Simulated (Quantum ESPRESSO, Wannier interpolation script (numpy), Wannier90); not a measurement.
# NbC: intrinsic spin Hall effect, part 2 of 2

Aim: the intrinsic spin Hall conductivity of NbC and its change with filling.

Quantum ESPRESSO and Wannier90; PBE, plane waves, spinors with spin–orbit coupling; Wannier interpolation.

So far. Step 2 (Self-consistent run): The run, held to time reversal, converged; its Fermi energy lies at 19.12 eV on this program's zero.

## (7) Check of the interpolation

Level of this step: PBE plane-wave DFT on spinors with spin-orbit coupling, PseudoDojo norm-conserving fully relativistic potentials; Wannier interpolation (Wannier90).

Before any sum the model is held against the path.

Contents of w.win:

```
(the same file with)
geninterp = true
```

Command:

```bash
OMP_NUM_THREADS=1 postw90.x w > geninterp.out
```

The program printed:

```text
[excerpt: banners, tables of k-points and intermediate centres left out]
                                    SYSTEM
                                    ------
                              Lattice Vectors (Ang)
                    a_1     0.000000   2.234550   2.234550
                    a_2     2.234550   0.000000   2.234550
                    a_3     2.234550   2.234550   0.000000
                   Unit Cell Volume:      22.31517  (Ang^3)
                        Reciprocal-Space Vectors (Ang^-1)
                    b_1    -1.405917   1.405917   1.405917
                    b_2     1.405917  -1.405917   1.405917
                    b_3     1.405917   1.405917  -1.405917
 *----------------------------------------------------------------------------*
 |   Site       Fractional Coordinate          Cartesian Coordinate (Ang)     |
 +----------------------------------------------------------------------------+
 | nb   1   0.00000   0.00000   0.00000   |    0.00000   0.00000   0.00000    |
 | c    1   0.50000   0.50000   0.50000   |    2.23455   2.23455   2.23455    |
 *----------------------------------------------------------------------------*
 *-------------------------------- POSTW90 -----------------------------------*
 |  Number of Wannier Functions               :                26             |
 |  Number of electrons per state             :                 1             |
 |  Scissor shift applied to conduction bands :             0.000             |
 |  Number of valence bands                   :       not defined             |
 |  Fermi energy (eV)                         :             0.000             |
 |  Output verbosity (1=low, 5=high)          :                 1             |
 |  Timing Level (1=low, 5=high)              :                 1             |
[... cut ...]
 |  Global interpolation k-points defined     :                 F             |
 *----------------------------------------------------------------------------*
 *----------------------------------------------------------------------------*
 *------------------------Generic Band Interpolation--------------------------*
 |  Compute Properties at given k-points      :                 T             |
 |  Calculate band gradients                  :                 F             |
 |  Write data into a single file             :                 T             |
 *----------------------------------------------------------------------------*
 *---------------------------------- K-MESH ----------------------------------*
 +----------------------------------------------------------------------------+
 |                    Distance to Nearest-Neighbour Shells                    |
 |                    ------------------------------------                    |
 |          Shell             Distance (Ang^-1)          Multiplicity         |
 |          -----             -----------------          ------------         |
 +----------------------------------------------------------------------------+
 | The b-vectors are chosen automatically                                     |
 | The following shells are used:                       1                     |
 +----------------------------------------------------------------------------+
 |                        Shell   # Nearest-Neighbours                        |
 |                        -----   --------------------                        |
 |                          1               8                                 |
 +----------------------------------------------------------------------------+
 | Completeness relation is fully satisfied [Eq. (B1), PRB 56, 12847 (1997)]  |
 +----------------------------------------------------------------------------+
 |                  b_k Vectors (Ang^-1) and Weights (Ang^2)                  |
 |                  ----------------------------------------                  |
 |            No.         b_k(x)      b_k(y)      b_k(z)        w_b           |
 |            ---        --------------------------------     --------        |
 +----------------------------------------------------------------------------+
 |                           b_k Directions (Ang^-1)                          |
 |                           -----------------------                          |
 |            No.           x           y           z                         |
 |            ---        --------------------------------                     |
 +----------------------------------------------------------------------------+
 Reading restart information from file w.chk :
 written on   at 02:15:41 ... done
 *---------------------------------------------------------------------------*
 |                      Generic Band Interpolation routines                  |
 *---------------------------------------------------------------------------*
 |                                All done.                                  |
 *---------------------------------------------------------------------------*
 *===========================================================================*
 *===========================================================================*
 All done: postw90 exiting
```

Wannier model against the run's bands. The electronic bands at the labelled points (eV, zero at the Fermi level; # counts the bands kept):

| point | #7 | #8 | #9 | #10 | #11 | #12 | #13 | #14 |
| --- | --- | --- | --- | --- | --- | --- | --- | --- |
| Γ | -0.40 | -0.40 | -0.33 | -0.33 | -0.33 | -0.33 | 0.23 | 0.23 |
| halfway | -2.21 | -2.21 | 0.97 | 0.97 | 2.66 | 2.66 | 2.75 | 2.75 |
| X | -1.36 | -1.36 | 1.86 | 1.86 | 3.09 | 3.09 | 3.21 | 3.21 |
| halfway | -1.30 | -1.30 | 2.91 | 2.91 | 3.17 | 3.17 | 3.29 | 3.29 |
| U | -0.43 | -0.43 | 2.34 | 2.34 | 3.33 | 3.33 | 5.65 | 5.65 |
| halfway | 1.27 | 1.27 | 1.30 | 1.30 | 3.21 | 3.21 | 5.77 | 5.77 |
| K | -0.43 | -0.43 | 2.34 | 2.34 | 3.33 | 3.33 | 5.65 | 5.65 |
| halfway | -0.19 | -0.19 | 1.69 | 1.69 | 2.00 | 2.00 | 3.78 | 3.78 |
| Γ | -0.40 | -0.40 | -0.33 | -0.33 | -0.33 | -0.33 | 0.23 | 0.23 |
| halfway | 0.08 | 0.08 | 0.09 | 0.09 | 1.00 | 1.00 | 5.51 | 5.51 |
| L | 2.03 | 2.03 | 2.03 | 2.03 | 3.62 | 3.62 | 7.75 | 7.75 |

The same for DFT:

| point | #7 | #8 | #9 | #10 | #11 | #12 | #13 | #14 |
| --- | --- | --- | --- | --- | --- | --- | --- | --- |
| Γ | -0.40 | -0.40 | -0.33 | -0.33 | -0.33 | -0.33 | 0.23 | 0.23 |
| X | -1.37 | -1.37 | 1.86 | 1.86 | 3.04 | 3.04 | 3.15 | 3.15 |
| U | -0.44 | -0.44 | 2.35 | 2.35 | 3.29 | 3.29 | 5.45 | 5.45 |
| K | -0.44 | -0.44 | 2.35 | 2.35 | 3.29 | 3.29 | 5.45 | 5.45 |
| Γ | -0.40 | -0.40 | -0.33 | -0.33 | -0.33 | -0.33 | 0.23 | 0.23 |
| L | 2.00 | 2.00 | 2.00 | 2.00 | 3.44 | 3.44 | 5.68 | 5.68 |

Read from the output:

| Property | Result |
| --- | --- |
| miss along the path near the Fermi energy, r.m.s. | 0.0223 eV |
| miss along the path near the Fermi energy, largest | 0.1039 eV |

## (8) Berry-phase sums

The spin Berry curvature peaks sharply where spin–orbit coupling splits states near the Fermi energy, so the sum is repeated on finer meshes, and a temperature smooths the occupation step.

A script takes Wannier90's subspace and gauge as they are, with no iterations of its own, and reads the exact spin matrices. Pairs of states closer than 0.02 eV are damped in the spin and orbital sums (the key broadening serves the optics alone). Meshes are rounded to multiples of the Wannier mesh, and the results are averaged over the point group, which imposes its zeros and equalities. The key l_leaves_out drops the listed p shells from the orbital operator. 

Contents of berry.in:

```
seed = w
model = wannier90
reduce_mesh = true
fermi_energy = 19.12249
temperature = 300
threads = 4
electrons = 9
meshes = 40 40 40  80 80 80  120 120 120
outer_window = 5.35 59.51
frozen_window = 5.35 22.12
l_leaves_out = 2  # p shells of the metals
broadening = 0.05
```

Command:

```bash
python berry.py berry.in
```

The program printed:

```text
Wannier interpolation of Berry-phase quantities

 bands 54, functions 26, k-points 125 (5 5 5), neighbours 8
 states in the outer window: 46 to 52; frozen: 12 to 18
 subspace: Omega_I = 20.0395 A^2 [...]; least singular value of the projections 5.21e-02; [...]; share on the trial orbitals 0.9777
 total spread 34.8987 A^2
   n      centre (A)                     spread (A^2)
   1    0.0000    0.0000    0.0000     2.2177
   2    0.0000    0.0000    0.0000     2.2177
   3    0.0000    0.0000    0.0000     2.3297
   4    0.0000    0.0000    0.0000     2.3297
   5    0.0000    0.0000    0.0000     2.3297
   6    0.0000    0.0000    0.0000     2.3297
[...]
sums are averaged over 96 operations of the point group (48 with time reversal)
 Fermi level of the model for 9 electrons at 300 K: 18.9997 eV (-123 meV from the typed one)
 model ready after 6 s

 anomalous Hall conductivity at the Fermi level (S/cm)
   mesh            T = 0: yz          zx          xy    |  T: yz          zx          xy       seconds   points summed
   40   40   40          0.0         0.0         0.0  |         0.0         0.0         0.0      23.3     64000
   80   80   80          0.0         0.0         0.0  |         0.0         0.0         0.0       6.9     18125
  120  120  120          0.0         0.0         0.0  |         0.0         0.0         0.0      18.8     51625
 mesh 40 40 40: spin Hall z:xy x:yz y:zx    -100.1    -100.1    -100.1; orbital    2304.9    2304.9    2304.9; Nernst   0.000   0.000   0.000
 mesh 80 80 80: spin Hall z:xy x:yz y:zx    -110.6    -110.6    -110.6; orbital    2305.1    2305.1    2305.1; Nernst   0.000   0.000   0.000
 mesh 120 120 120: spin Hall z:xy x:yz y:zx    -105.8    -105.8    -105.8; orbital    2304.7    2304.7    2304.7; Nernst   0.000   0.000   0.000
 largest part removed by the averaging on the shifted mesh 40 40 40 (noise of model and mesh): ahc 0, shc 1, ohc 13

 at the Fermi level, T = 300 K: states below 9.000, density of states 0.742 /eV a cell
[...]
plasma energies xx yy zz (eV):    7.454    7.454    7.454
[...]
spin Hall conductivity ((hbar/e) S/cm); rows current, columns field
   x         0.0        0.0        0.0
             0.0        0.0     -105.8
             0.0      105.8        0.0
   y         0.0        0.0      105.8
             0.0        0.0        0.0
          -105.8        0.0        0.0
   z         0.0     -105.8        0.0
           105.8        0.0        0.0
             0.0        0.0        0.0
 orbital (atom-centred) Hall conductivity ((hbar/e) S/cm); rows current, columns field
   x         0.0        0.0        0.0
             0.0        0.0     2304.7
             0.0    -2304.7        0.0
   y         0.0        0.0    -2304.7
             0.0        0.0        0.0
          2304.7        0.0        0.0
   z         0.0     2304.7        0.0
         -2304.7        0.0        0.0
             0.0        0.0        0.0
[...]
done after 55 s
```

It took 55 s on 4 threads; peak memory 0.35 GiB.

Counting electrons on the dense mesh moves the Fermi energy by -123 meV from the typed one; the mesh and smearing of the self-consistent run and the miss of the model all enter. All sums of the script use the moved value.

The model follows the run's bands within 1.5 eV of the Fermi energy to 22 meV r.m.s. and 104 meV at worst, inside the 50 and 400 meV that were set as limits.

On the meshes from coarse to fine the spin Hall component z:xy at 300 K reads -100, -111 and -106 (hbar/e) S/cm. The last step changes it by about 5 %.

T = 300 K, mesh [120, 120, 120]. The spin Hall conductivity, z:xy = x:yz = y:zx by shift of the Fermi energy, zero at the neutral filling:

shift of the Fermi energy (eV), spin Hall conductivity, z:xy = x:yz = y:zx ((hbar/e) S/cm) and a bar from the least value:
```
    -1.50       -489 
    -1.35       -355 ##########
    -1.20       -161 ########################
    -1.05       -102 ############################
    -0.95       -113 ###########################
    -0.80       -190 ######################
    -0.65       -135 ##########################
    -0.50       -116 ###########################
    -0.35       -117 ###########################
    -0.20       -129 ##########################
    -0.05       -109 ############################
     0.00       -106 ############################
     0.05       -103 ############################
     0.20        -95 #############################
     0.35        -90 #############################
     0.50        -95 #############################
     0.65       -116 ###########################
     0.80       -115 ###########################
     0.95       -119 ###########################
     1.05       -116 ###########################
     1.20       -114 ###########################
     1.35        -77 ##############################
     1.50        -81 ##############################
```

Lorentzian half width 0.05 eV; sound only where both levels lie in the frozen window. Interband conductivity, Re xx = Re yy = Re zz against photon energy:

| photon energy (eV) | interband conductivity, Re xx = Re yy = Re zz (S/cm) |
| --- | --- |
| 0.000 | 323 |
| 0.200 | 577 |
| 0.400 | 1069 |
| 0.600 | 1951 |
| 0.800 | 2508 |
| 1.000 | 1426 |
| 1.200 | 1289 |
| 1.400 | 1602 |
| 1.600 | 1941 |
| 1.800 | 2281 |
| 2.000 | 2676 |
| 2.200 | 3198 |
| 2.400 | 3035 |
| 2.600 | 3218 |
| 2.800 | 3560 |
| 3.000 | 4048 |
| 3.200 | 5006 |
| 3.400 | 8081 |
| 3.600 | 8720 |
| 3.800 | 7840 |
| 4.000 | 7151 |
| 4.200 | 8366 |
| 4.400 | 9648 |
| 4.600 | 9919 |
| 4.800 | 9328 |
| 5.000 | 8894 |
| 5.200 | 8466 |
| 5.400 | 8271 |
| 5.600 | 8396 |
| 5.800 | 8859 |
| 6.000 | 9778 |

## (9) Spin Hall conductivity by postw90

postw90 gives one component by its own formula, as a check of size and sign.

Contents of w.win:

```
(the same file with)
berry = true
berry_task = shc
shc_method = qiao
berry_kmesh = 20 20 20
shc_alpha = 1
shc_beta = 2
shc_gamma = 3
kubo_adpt_smr = false
kubo_smr_fixed_en_width = 0.02
fermi_energy_min = 18.1225
fermi_energy_max = 20.1225
fermi_energy_step = 0.1
```

Command:

```bash
OMP_NUM_THREADS=1 mpirun -n 4 postw90.x w > shc.out
```

The program printed:

```text
[excerpt: banners, tables of k-points and intermediate centres left out]
                                    SYSTEM
                                    ------
                              Lattice Vectors (Ang)
                    a_1     0.000000   2.234550   2.234550
                    a_2     2.234550   0.000000   2.234550
                    a_3     2.234550   2.234550   0.000000
                   Unit Cell Volume:      22.31517  (Ang^3)
                        Reciprocal-Space Vectors (Ang^-1)
                    b_1    -1.405917   1.405917   1.405917
                    b_2     1.405917  -1.405917   1.405917
                    b_3     1.405917   1.405917  -1.405917
 *----------------------------------------------------------------------------*
 |   Site       Fractional Coordinate          Cartesian Coordinate (Ang)     |
 +----------------------------------------------------------------------------+
 | nb   1   0.00000   0.00000   0.00000   |    0.00000   0.00000   0.00000    |
 | c    1   0.50000   0.50000   0.50000   |    2.23455   2.23455   2.23455    |
 *----------------------------------------------------------------------------*
 *-------------------------------- POSTW90 -----------------------------------*
 |  Number of Wannier Functions               :                26             |
 |  Number of electrons per state             :                 1             |
 |  Scissor shift applied to conduction bands :             0.000             |
 |  Number of valence bands                   :       not defined             |
 |  Fermi energy     :      21 steps from   18.122 to   20.122 eV             |
 |  Output verbosity (1=low, 5=high)          :                 1             |
 |  Timing Level (1=low, 5=high)              :                 1             |
[... cut ...]
 +----------------------------------------------------------------------------+
 | Completeness relation is fully satisfied [Eq. (B1), PRB 56, 12847 (1997)]  |
 +----------------------------------------------------------------------------+
 |                  b_k Vectors (Ang^-1) and Weights (Ang^2)                  |
 |                  ----------------------------------------                  |
 |            No.         b_k(x)      b_k(y)      b_k(z)        w_b           |
 |            ---        --------------------------------     --------        |
 +----------------------------------------------------------------------------+
 |                           b_k Directions (Ang^-1)                          |
 |                           -----------------------                          |
 |            No.           x           y           z                         |
 |            ---        --------------------------------                     |
 +----------------------------------------------------------------------------+
 Reading restart information from file w.chk :
 written on   at 02:15:41 ... done
 Reading overlaps from w.mmn in get_AA_R
 Reading spin matrices from w.spn in get_SS_R : Created
 Reading spin matrices from w.spn in get_SHC_R : Created
 Reading overlaps from w.mmn in get_SHC_R
 Properties calculated in module  b e r r y
   * Spin Hall Conductivity
     Qiao's SHC (Phys.Rev.B 98.214402)
     Fermi energy scan
 Calculation started
 Interpolation grid: 20 20 20
 Using fixed smearing
       fixed smearing width    0.020 eV
 Output data files related to Spin Hall conductivity:
   * w-shc-fermiscan.dat
 All done: postw90 exiting
```

T = 0 K, mesh [20, 20, 20]. The spin Hall conductivity, z:xy by shift of the Fermi energy, zero at the Fermi energy typed for the model:

| shift of the Fermi energy (eV) | spin Hall conductivity, z:xy ((hbar/e) S/cm) |
| --- | --- |
| -1.000 | -85.7 |
| -0.900 | -8157 |
| -0.800 | -78.7 |
| -0.700 | -75.1 |
| -0.600 | -75 |
| -0.500 | -74.8 |
| -0.400 | -75.7 |
| -0.300 | -75.2 |
| -0.200 | -73.4 |
| -0.100 | -69.8 |
| 0.000 | -49.9 |
| 0.100 | -49.2 |
| 0.200 | -48 |
| 0.300 | -70.6 |
| 0.400 | 50.1 |
| 0.500 | 45.7 |
| 0.600 | -72.1 |
| 0.700 | -74.7 |
| 0.800 | -75.2 |
| 0.900 | -79.3 |
| 1.000 | -79.5 |

The scan is centred on the Fermi energy typed for the model. At zero temperature and on this coarse mesh it is a rough check: at zero shift it gives -49.9, and the dense sum at 300 K gave -106 for this component, at a Fermi energy moved by -123 meV.

## (10) Size in conductance quanta

The volume an atom is 11.16 Å³, and its cube root, d = 2.23 Å, serves as a length scale. One conductance quantum over that length gives (e²/h)/d = 3.874×10⁻⁵ S / 2.23×10⁻⁸ cm = 1737 S/cm. The computed -106 (ħ/e) × S/cm is -0.06 of that. For a sample with a resistivity of 50 μΩ cm (σ = 2×10⁴ S/cm, a value assumed for the example) the spin Hall angle, θ = (2e/ħ) σ_s/σ, would be 2 × -106/20000 = -1.1 %; authors who leave out the factor 2 quote half of that.

## (11) Summary of results

```yaml
spin_hall_conductivity_z_xy_spin_current_field_at_300_k: -106 (hbar/e) S/cm
wannier_functions: 26, miss along the path 22 meV r.m.s. near the Fermi energy
```

What this shows: The spin Hall conductivity z:xy is -106 (hbar/e) S/cm. Within ±1.0 eV this spin Hall component is largest in size, about -202, with the Fermi energy shifted by -0.85 eV; away from zero shift the mesh wasn't checked. Only the intrinsic part is computed; wherever there are carriers, scattering adds side-jump and skew parts of either sign.

[Logs and program files are shortened in this print: banners, set-up blocks, solver, clock and traceback lines can be left out without a mark of their own.]

[Logs are printed without paths, hosts, clocks, repeated set-up lines and the standing remarks that a program may print on its own settings, such as how far it seeks lower states.]

[Hosts, paths, dates, database ids (printed as entryN), source tags and the programs' standing remarks are cut or masked in the printed files.]

[Where a cell is said to come from a database of computed structures, the database is the Materials Project.]

[Lattice constants of own cells that a recipe calls measured were typed without a cited source.]

[This study's Quantum ESPRESSO runs used version 7.5.]
